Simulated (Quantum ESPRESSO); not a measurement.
# BaF2 (Frankdicksonite): converging a phonon run, part 2 of 3

Aim: how the phonons of BaF2 (Frankdicksonite) move with one setting, and at what cost.

Quantum ESPRESSO 7.5; DFT LDA, scalar-relativistic, plane waves, PseudoDojo norm-conserving pseudopotentials.

So far. Step 31 (The series together: k divisions): The optical modes lie up to 4.3 cm⁻¹ from the reference run of the series, and 0.01 cm⁻¹ in the run next to it. These are the frequencies of ph.x before the sum rule. Step 33 (Linear response at Γ, ecutrho 336 Ry): The highest optical mode without the LO-TO term lies at 258.8 cm⁻¹, and the lowest at 202.2 cm⁻¹. The relaxed cell has a = 6.060 Å (conventional setting).

## 34. Self-consistent run for the response, ecutrho 504 Ry

The input, scf.in:

```
&CONTROL
  calculation = 'scf'
  prefix      = 'x'
  outdir      = './tmp'
  pseudo_dir  = './pseudo'
  tprnfor     = .true.
  tstress     = .true.
/
&SYSTEM
  ibrav       = 0
  nat         = 3
  ntyp        = 2
  ecutwfc     = 84.0
  ecutrho     = 504.0
  occupations = 'fixed'
  nbnd        = 14
/
&ELECTRONS
  conv_thr         = 1.0d-12
  mixing_beta      = 0.7
  electron_maxstep = 100
/
ATOMIC_SPECIES
 Ba    137.3270  Ba.upf
 F      18.9984  F.upf
CELL_PARAMETERS angstrom
    -3.029992242    0.000000000    3.029992242
     0.000000000    3.029992242    3.029992242
    -3.029992242    3.029992242    0.000000000
ATOMIC_POSITIONS crystal
 Ba     0.000000000   0.000000000   0.000000000
 F      0.750000000   0.750000000   0.750000000
 F      0.250000000   0.250000000   0.250000000
K_POINTS automatic
 8 8 8 0 0 0
```

Started as:

```sh
$ OMP_NUM_THREADS=1 mpirun -n 8 pw.x -nk 8 -in scf.in > scf.out
```

Wall time 9.8 s (8 MPI ranks of Intel Xeon at 2.70GHz, shared host); 76 s of CPU time.

## 35. Zone-centre response, ecutrho 504 Ry

It starts from a fresh copy of the ground state of step 34.

The input, ph.in:

```
phonons
&INPUTPH
  prefix = 'x'
  outdir = './tmp'
  fildyn = 's.dyn'
  tr2_ph = 1.0d-18
  epsil  = .true.
/
0.000000000000 0.000000000000 0.000000000000
```

Started as:

```sh
$ OMP_NUM_THREADS=1 mpirun -n 8 ph.x -nk 8 -in ph.in > ph.out
```

Run time: 3.1 min. Hardware: 8 MPI ranks.

The highest optical mode without the LO-TO term lies at 258.8 cm⁻¹, +0.0 from the run before, and the lowest at 202.2 cm⁻¹.

## 36. Self-consistent run for the response, ecutrho 672 Ry

scf.in: that of step 34 with these lines changed.

```diff
@@ -13,3 +13,3 @@
   ecutwfc     = 84.0
-  ecutrho     = 504.0
+  ecutrho     = 672.0
   occupations = 'fixed'
```

Started as:

```sh
$ OMP_NUM_THREADS=1 mpirun -n 8 pw.x -nk 8 -in scf.in > scf.out
```

Wall time 8.6 s (8 MPI ranks); 67 s of CPU time.

## 37. Zone-centre response, ecutrho 672 Ry

It starts from a fresh copy of the ground state of step 36.

ph.in is that of step 35.

Started as:

```sh
$ OMP_NUM_THREADS=1 mpirun -n 8 ph.x -nk 8 -in ph.in > ph.out
```

Run time: 4.2 min. Hardware: 8 MPI ranks; 33 min of CPU time.

The highest optical mode without the LO-TO term lies at 258.8 cm⁻¹, +0.0 from the run before, and the lowest at 202.2 cm⁻¹.

## 38. Self-consistent run for the response, ecutrho 840 Ry

scf.in: that of step 36 with these lines changed.

```diff
@@ -13,3 +13,3 @@
   ecutwfc     = 84.0
-  ecutrho     = 672.0
+  ecutrho     = 840.0
   occupations = 'fixed'
```

Started as:

```sh
$ OMP_NUM_THREADS=1 mpirun -n 8 pw.x -nk 8 -in scf.in > scf.out
```

Elapsed: 11 s, on 8 MPI ranks; 84 s of CPU time.

## 39. Zone-centre response, ecutrho 840 Ry

It starts from a fresh copy of the ground state of step 38.

ph.in is that of step 37.

Started as:

```sh
$ OMP_NUM_THREADS=1 mpirun -n 8 ph.x -nk 8 -in ph.in > ph.out
```

Run time: 4.2 min. Hardware: 8 MPI ranks.

The highest optical mode without the LO-TO term lies at 258.8 cm⁻¹, +0.0 from the run before, and the lowest at 202.2 cm⁻¹.

## 40. Self-consistent run for the response, ecutrho 1008 Ry

scf.in: that of step 38 with these lines changed.

```diff
@@ -13,3 +13,3 @@
   ecutwfc     = 84.0
-  ecutrho     = 840.0
+  ecutrho     = 1008.0
   occupations = 'fixed'
```

Started as:

```sh
$ OMP_NUM_THREADS=1 mpirun -n 8 pw.x -nk 8 -in scf.in > scf.out
```

Run time: 12 s. Hardware: 8 MPI ranks; 98 s of CPU time.

## 41. Linear response at Γ, ecutrho 1008 Ry

It starts from a fresh copy of the ground state of step 40.

ph.in is that of step 39.

Started as:

```sh
$ OMP_NUM_THREADS=1 mpirun -n 8 ph.x -nk 8 -in ph.in > ph.out
```

Run time: 4 min. Hardware: 8 MPI ranks.

The highest optical mode without the LO-TO term lies at 258.8 cm⁻¹, +0.0 from the run before, and the lowest at 202.2 cm⁻¹.

## 42. The series together: ecutrho/ecutwfc

No sum rule. Series, by row:

| ecutrho/ecutwfc | mode 1 (cm⁻¹) | mode 2 (cm⁻¹) | mode 3 (cm⁻¹) | mode 4 (cm⁻¹) | mode 5 (cm⁻¹) | mode 6 (cm⁻¹) | mode 7 (cm⁻¹) | mode 8 (cm⁻¹) | mode 9 (cm⁻¹) | mean ε∞ | pressure (GPa) | CPU time (s) |
| --- | --- | --- | --- | --- | --- | --- | --- | --- | --- | --- | --- | --- |
| 4 | 1.45 | 1.45 | 1.45 | 202.2 | 202.2 | 202.2 | 258.8 | 258.8 | 258.8 | 2.449 | -0.01 | 1310 |
| 6 | 1.45 | 1.45 | 1.45 | 202.2 | 202.2 | 202.2 | 258.8 | 258.8 | 258.8 | 2.449 | -0.01 | 1552 |
| 8 | 1.45 | 1.45 | 1.45 | 202.2 | 202.2 | 202.2 | 258.8 | 258.8 | 258.8 | 2.449 | -0.01 | 2057 |
| 10 | -0.99 | -0.99 | -0.99 | 202.2 | 202.2 | 202.2 | 258.8 | 258.8 | 258.8 | 2.449 | -0.01 | 2089 |
| 12 | -0.99 | -0.99 | -0.99 | 202.2 | 202.2 | 202.2 | 258.8 | 258.8 | 258.8 | 2.449 | -0.01 | 1972 |

Shifts of the modes along the series. The frequency less that of the tightest run by ecutrho/ecutwfc:

| ecutrho/ecutwfc | optical mode 1 (cm⁻¹) | optical mode 4 (cm⁻¹) |
| --- | --- | --- |
| 4.00 | 0.05 | 0 |
| 6.00 | 0.05 | 0 |
| 8.00 | 0.05 | 0 |
| 10.00 | 0 | 0 |
| 12.00 | 0 | 0 |

The optical modes lie up to 0.0 cm⁻¹ from the reference run of the series, and 0.00 cm⁻¹ in the run next to it. These are the frequencies of ph.x before the sum rule.

## 43. Self-consistent run for the response, conv_thr 0.0001 Ry

scf.in: that of step 40 with these lines changed.

```diff
@@ -13,3 +13,2 @@
   ecutwfc     = 84.0
-  ecutrho     = 1008.0
   occupations = 'fixed'
@@ -18,3 +17,3 @@
 &ELECTRONS
-  conv_thr         = 1.0d-12
+  conv_thr         = 1.0d-04
   mixing_beta      = 0.7
```

Started as:

```sh
$ OMP_NUM_THREADS=1 mpirun -n 8 pw.x -nk 8 -in scf.in > scf.out
```

Elapsed: 5.2 s, on 8 MPI ranks; 37 s of CPU time.

## 44. Linear response at Γ, conv_thr 0.0001 Ry

A loose ground state leaves noise in the wavefunctions that the response inherits.

It starts from a fresh copy of the ground state of step 43.

ph.in is that of step 41.

Started as:

```sh
$ OMP_NUM_THREADS=1 mpirun -n 8 ph.x -nk 8 -in ph.in > ph.out
```

It took 2.7 min on 8 MPI ranks; 21 min of CPU time.

## 45. Ground state, conv_thr 1e-06 Ry

scf.in: that of step 43 with these lines changed.

```diff
@@ -17,3 +17,3 @@
 &ELECTRONS
-  conv_thr         = 1.0d-04
+  conv_thr         = 1.0d-06
   mixing_beta      = 0.7
```

Started as:

```sh
$ OMP_NUM_THREADS=1 mpirun -n 8 pw.x -nk 8 -in scf.in > scf.out
```

Wall time 5.2 s (8 MPI ranks).

## 46. Zone-centre response, conv_thr 1e-06 Ry

It starts from a fresh copy of the ground state of step 45.

ph.in is that of step 44.

Started as:

```sh
$ OMP_NUM_THREADS=1 mpirun -n 8 ph.x -nk 8 -in ph.in > ph.out
```

It took 2.6 min on 8 MPI ranks.

## 47. Self-consistent run for the response, conv_thr 1e-08 Ry

scf.in: that of step 45 with these lines changed.

```diff
@@ -17,3 +17,3 @@
 &ELECTRONS
-  conv_thr         = 1.0d-06
+  conv_thr         = 1.0d-08
   mixing_beta      = 0.7
```

Started as:

```sh
$ OMP_NUM_THREADS=1 mpirun -n 8 pw.x -nk 8 -in scf.in > scf.out
```

It took 6.8 s on 8 MPI ranks.

## 48. Linear response at Γ, conv_thr 1e-08 Ry

It starts from a fresh copy of the ground state of step 47.

ph.in is that of step 46.

Started as:

```sh
$ OMP_NUM_THREADS=1 mpirun -n 8 ph.x -nk 8 -in ph.in > ph.out
```

Wall time 2.6 min (8 MPI ranks).

## 49. Ground state, conv_thr 1e-10 Ry

scf.in: that of step 47 with these lines changed.

```diff
@@ -17,3 +17,3 @@
 &ELECTRONS
-  conv_thr         = 1.0d-08
+  conv_thr         = 1.0d-10
   mixing_beta      = 0.7
```

Started as:

```sh
$ OMP_NUM_THREADS=1 mpirun -n 8 pw.x -nk 8 -in scf.in > scf.out
```

The job ended after 7.1 s (8 MPI ranks; 54 s of CPU time).

## 50. Linear response at Γ, conv_thr 1e-10 Ry

It starts from a fresh copy of the ground state of step 49.

ph.in is that of step 48.

Started as:

```sh
$ OMP_NUM_THREADS=1 mpirun -n 8 ph.x -nk 8 -in ph.in > ph.out
```

The job ended after 2.8 min (8 MPI ranks; 22 min of CPU time).

The highest optical mode without the LO-TO term lies at 258.8 cm⁻¹, +1.6 from the run before, and the lowest at 202.2 cm⁻¹; 30 response iterations.

## 51. Self-consistent run for the response, conv_thr 1e-12 Ry

scf.in: that of step 49 with these lines changed.

```diff
@@ -17,3 +17,3 @@
 &ELECTRONS
-  conv_thr         = 1.0d-10
+  conv_thr         = 1.0d-12
   mixing_beta      = 0.7
```

Started as:

```sh
$ OMP_NUM_THREADS=1 mpirun -n 8 pw.x -nk 8 -in scf.in > scf.out
```

Run time: 14 s. Hardware: 8 MPI ranks; 1.8 min of CPU time.

## 52. Linear response at Γ, conv_thr 1e-12 Ry

It starts from a fresh copy of the ground state of step 51.

ph.in is that of step 50.

Started as:

```sh
$ OMP_NUM_THREADS=1 mpirun -n 8 ph.x -nk 8 -in ph.in > ph.out
```

Run time: 3.8 min. Hardware: 8 MPI ranks; 30 min of CPU time.

The highest optical mode without the LO-TO term lies at 258.8 cm⁻¹, -0.1 from the run before, and the lowest at 202.2 cm⁻¹; 30 response iterations.

## 53. The series together: conv_thr

No sum rule. Series, by row:

| conv_thr (Ry) | mode 1 (cm⁻¹) | mode 2 (cm⁻¹) | mode 3 (cm⁻¹) | mode 4 (cm⁻¹) | mode 5 (cm⁻¹) | mode 6 (cm⁻¹) | mode 7 (cm⁻¹) | mode 8 (cm⁻¹) | mode 9 (cm⁻¹) | mean ε∞ | pressure (GPa) | CPU time (s) |
| --- | --- | --- | --- | --- | --- | --- | --- | --- | --- | --- | --- | --- |
| 1.00e-4 | -275.9 | -275.9 | -275.9 | -194 | -194 | -194 | 113.7 | 113.7 | 113.7 | 2.456 | -1.2 | 1313 |
| 1.00e-6 | 31.91 | 31.91 | 31.91 | 212.4 | 212.4 | 212.4 | 268.7 | 268.7 | 268.7 | 2.449 | 0.06 | 1265 |
| 1.00e-8 | -13.11 | -13.11 | -13.11 | 200.6 | 200.6 | 200.6 | 257.2 | 257.2 | 257.2 | 2.449 | -0.02 | 1313 |
| 1.00e-10 | 2.82 | 2.82 | 2.82 | 202.2 | 202.2 | 202.2 | 258.8 | 258.8 | 258.8 | 2.449 | -0.01 | 1387 |
| 1.00e-12 | 1.45 | 1.45 | 1.45 | 202.2 | 202.2 | 202.2 | 258.8 | 258.8 | 258.8 | 2.449 | -0.01 | 1919 |

Shifts of the modes along the series. Frequency less that of the tightest run against log10 conv_thr:

| log10 conv_thr | optical mode 1 (cm⁻¹) | optical mode 4 (cm⁻¹) |
| --- | --- | --- |
| -12.00 | 0 | 0 |
| -10.00 | 0.05 | 0.06 |
| -8.00 | -1.56 | -1.56 |
| -6.00 | 10.2 | 9.93 |
| -4.00 | -478 | -453 |

The loosest runs are far off; in its optical modes the run next to the reference lies 0.06 cm⁻¹ from it.

## 54. Linear response at Γ, tr2_ph 1e-08

tr2_ph bounds the squared change of the induced potential; errors in the frequencies go with its root.

It starts from a fresh copy of the ground state of step 51.

ph.in: that of step 52 with these lines changed.

```diff
@@ -5,3 +5,3 @@
   fildyn = 's.dyn'
-  tr2_ph = 1.0d-18
+  tr2_ph = 1.0d-08
   epsil  = .true.
```

The job ended after 53 s (8 MPI ranks).

## 55. Linear response at Γ, tr2_ph 1e-10

It starts from a fresh copy of the ground state of step 51.

ph.in: that of step 54 with these lines changed.

```diff
@@ -5,3 +5,3 @@
   fildyn = 's.dyn'
-  tr2_ph = 1.0d-08
+  tr2_ph = 1.0d-10
   epsil  = .true.
```

Wall time 71 s (8 MPI ranks).

## 56. Linear response at Γ, tr2_ph 1e-12

It starts from a fresh copy of the ground state of step 51.

ph.in: that of step 55 with these lines changed.

```diff
@@ -5,3 +5,3 @@
   fildyn = 's.dyn'
-  tr2_ph = 1.0d-10
+  tr2_ph = 1.0d-12
   epsil  = .true.
```

Run time: 91 s. Hardware: 8 MPI ranks; 12 min of CPU time.

## 57. Zone-centre response, tr2_ph 1e-14

It starts from a fresh copy of the ground state of step 51.

ph.in: that of step 56 with these lines changed.

```diff
@@ -5,3 +5,3 @@
   fildyn = 's.dyn'
-  tr2_ph = 1.0d-12
+  tr2_ph = 1.0d-14
   epsil  = .true.
```

Elapsed: 2.4 min, on 8 MPI ranks; 19 min of CPU time.

## 58. Linear response at Γ, tr2_ph 1e-16

It starts from a fresh copy of the ground state of step 51.

ph.in: that of step 57 with these lines changed.

```diff
@@ -5,3 +5,3 @@
   fildyn = 's.dyn'
-  tr2_ph = 1.0d-14
+  tr2_ph = 1.0d-16
   epsil  = .true.
```

Run time: 2.5 min. Hardware: 8 MPI ranks.

The highest optical mode without the LO-TO term lies at 258.8 cm⁻¹, -2.0 from the run before, and the lowest at 202.0 cm⁻¹; 24 response iterations.

## 59. Linear response at Γ, tr2_ph 1e-18

It starts from a fresh copy of the ground state of step 51.

ph.in: that of step 58 with these lines changed.

```diff
@@ -5,3 +5,3 @@
   fildyn = 's.dyn'
-  tr2_ph = 1.0d-16
+  tr2_ph = 1.0d-18
   epsil  = .true.
```

Run time: 2.7 min. Hardware: 8 MPI ranks.

The highest optical mode without the LO-TO term lies at 258.8 cm⁻¹, +0.0 from the run before, and the lowest at 202.2 cm⁻¹; 30 response iterations.

## 60. Linear response at Γ, tr2_ph 1e-20

It starts from a fresh copy of the ground state of step 51.

ph.in: that of step 59 with these lines changed.

```diff
@@ -5,3 +5,3 @@
   fildyn = 's.dyn'
-  tr2_ph = 1.0d-18
+  tr2_ph = 1.0d-20
   epsil  = .true.
```

It took 2.9 min on 8 MPI ranks.

The highest optical mode without the LO-TO term lies at 258.8 cm⁻¹, +0.0 from the run before, and the lowest at 202.2 cm⁻¹; 33 response iterations.

## 61. The series together: tr2_ph

No sum rule. Series, by row:

| tr2_ph | mode 1 (cm⁻¹) | mode 2 (cm⁻¹) | mode 3 (cm⁻¹) | mode 4 (cm⁻¹) | mode 5 (cm⁻¹) | mode 6 (cm⁻¹) | mode 7 (cm⁻¹) | mode 8 (cm⁻¹) | mode 9 (cm⁻¹) | mean ε∞ | pressure (GPa) | CPU time (s) |
| --- | --- | --- | --- | --- | --- | --- | --- | --- | --- | --- | --- | --- |
| 1.00e-8 | -221.2 | -221.2 | -221.2 | 1119 | 1119 | 1119 | 1616 | 1616 | 1616 | 2.408 | -0.01 | 511.5 |
| 1.00e-10 | -291.5 | -291.5 | -291.5 | -199.7 | -199.7 | -199.7 | 125.3 | 125.3 | 125.3 | 2.453 | -0.01 | 657.5 |
| 1.00e-12 | -27.13 | -27.13 | -27.13 | 201.7 | 201.7 | 201.7 | 219.6 | 219.6 | 219.6 | 2.449 | -0.01 | 816.2 |
| 1.00e-14 | -8.82 | -8.82 | -8.82 | 202.2 | 202.2 | 202.2 | 260.8 | 260.8 | 260.8 | 2.449 | -0.01 | 1221 |
| 1.00e-16 | -2.19 | -2.19 | -2.19 | 202 | 202 | 202 | 258.8 | 258.8 | 258.8 | 2.449 | -0.01 | 1288 |
| 1.00e-18 | 1.45 | 1.45 | 1.45 | 202.2 | 202.2 | 202.2 | 258.8 | 258.8 | 258.8 | 2.449 | -0.01 | 1400 |
| 1.00e-20 | 1.32 | 1.32 | 1.32 | 202.2 | 202.2 | 202.2 | 258.8 | 258.8 | 258.8 | 2.449 | -0.01 | 1469 |

Shifts of the modes along the series. The frequency less that of the tightest run by log10 tr2_ph:

| log10 tr2_ph | optical mode 1 (cm⁻¹) | optical mode 4 (cm⁻¹) |
| --- | --- | --- |
| -20.00 | 0 | 0 |
| -18.00 | 0 | -0.03 |
| -16.00 | -0.21 | -0.03 |
| -14.00 | -0.05 | 1.97 |
| -12.00 | -0.51 | -39.2 |
| -10.00 | -494 | -458 |
| -8.00 | 916 | 1357 |

The loosest runs are far off; in its optical modes the run next to the reference lies 0.03 cm⁻¹ from it.

(Continued in part 3 of 3.)

[Host names and launcher messages were left out of these logs when they were recorded.]

[Logs are printed without paths, hosts, clocks, repeated set-up lines and the standing remarks that a program may print on its own settings, such as how far it seeks lower states.]

[Hosts, paths, dates, database ids (printed as entryN), source tags and the programs' standing remarks are cut or masked in the printed files.]
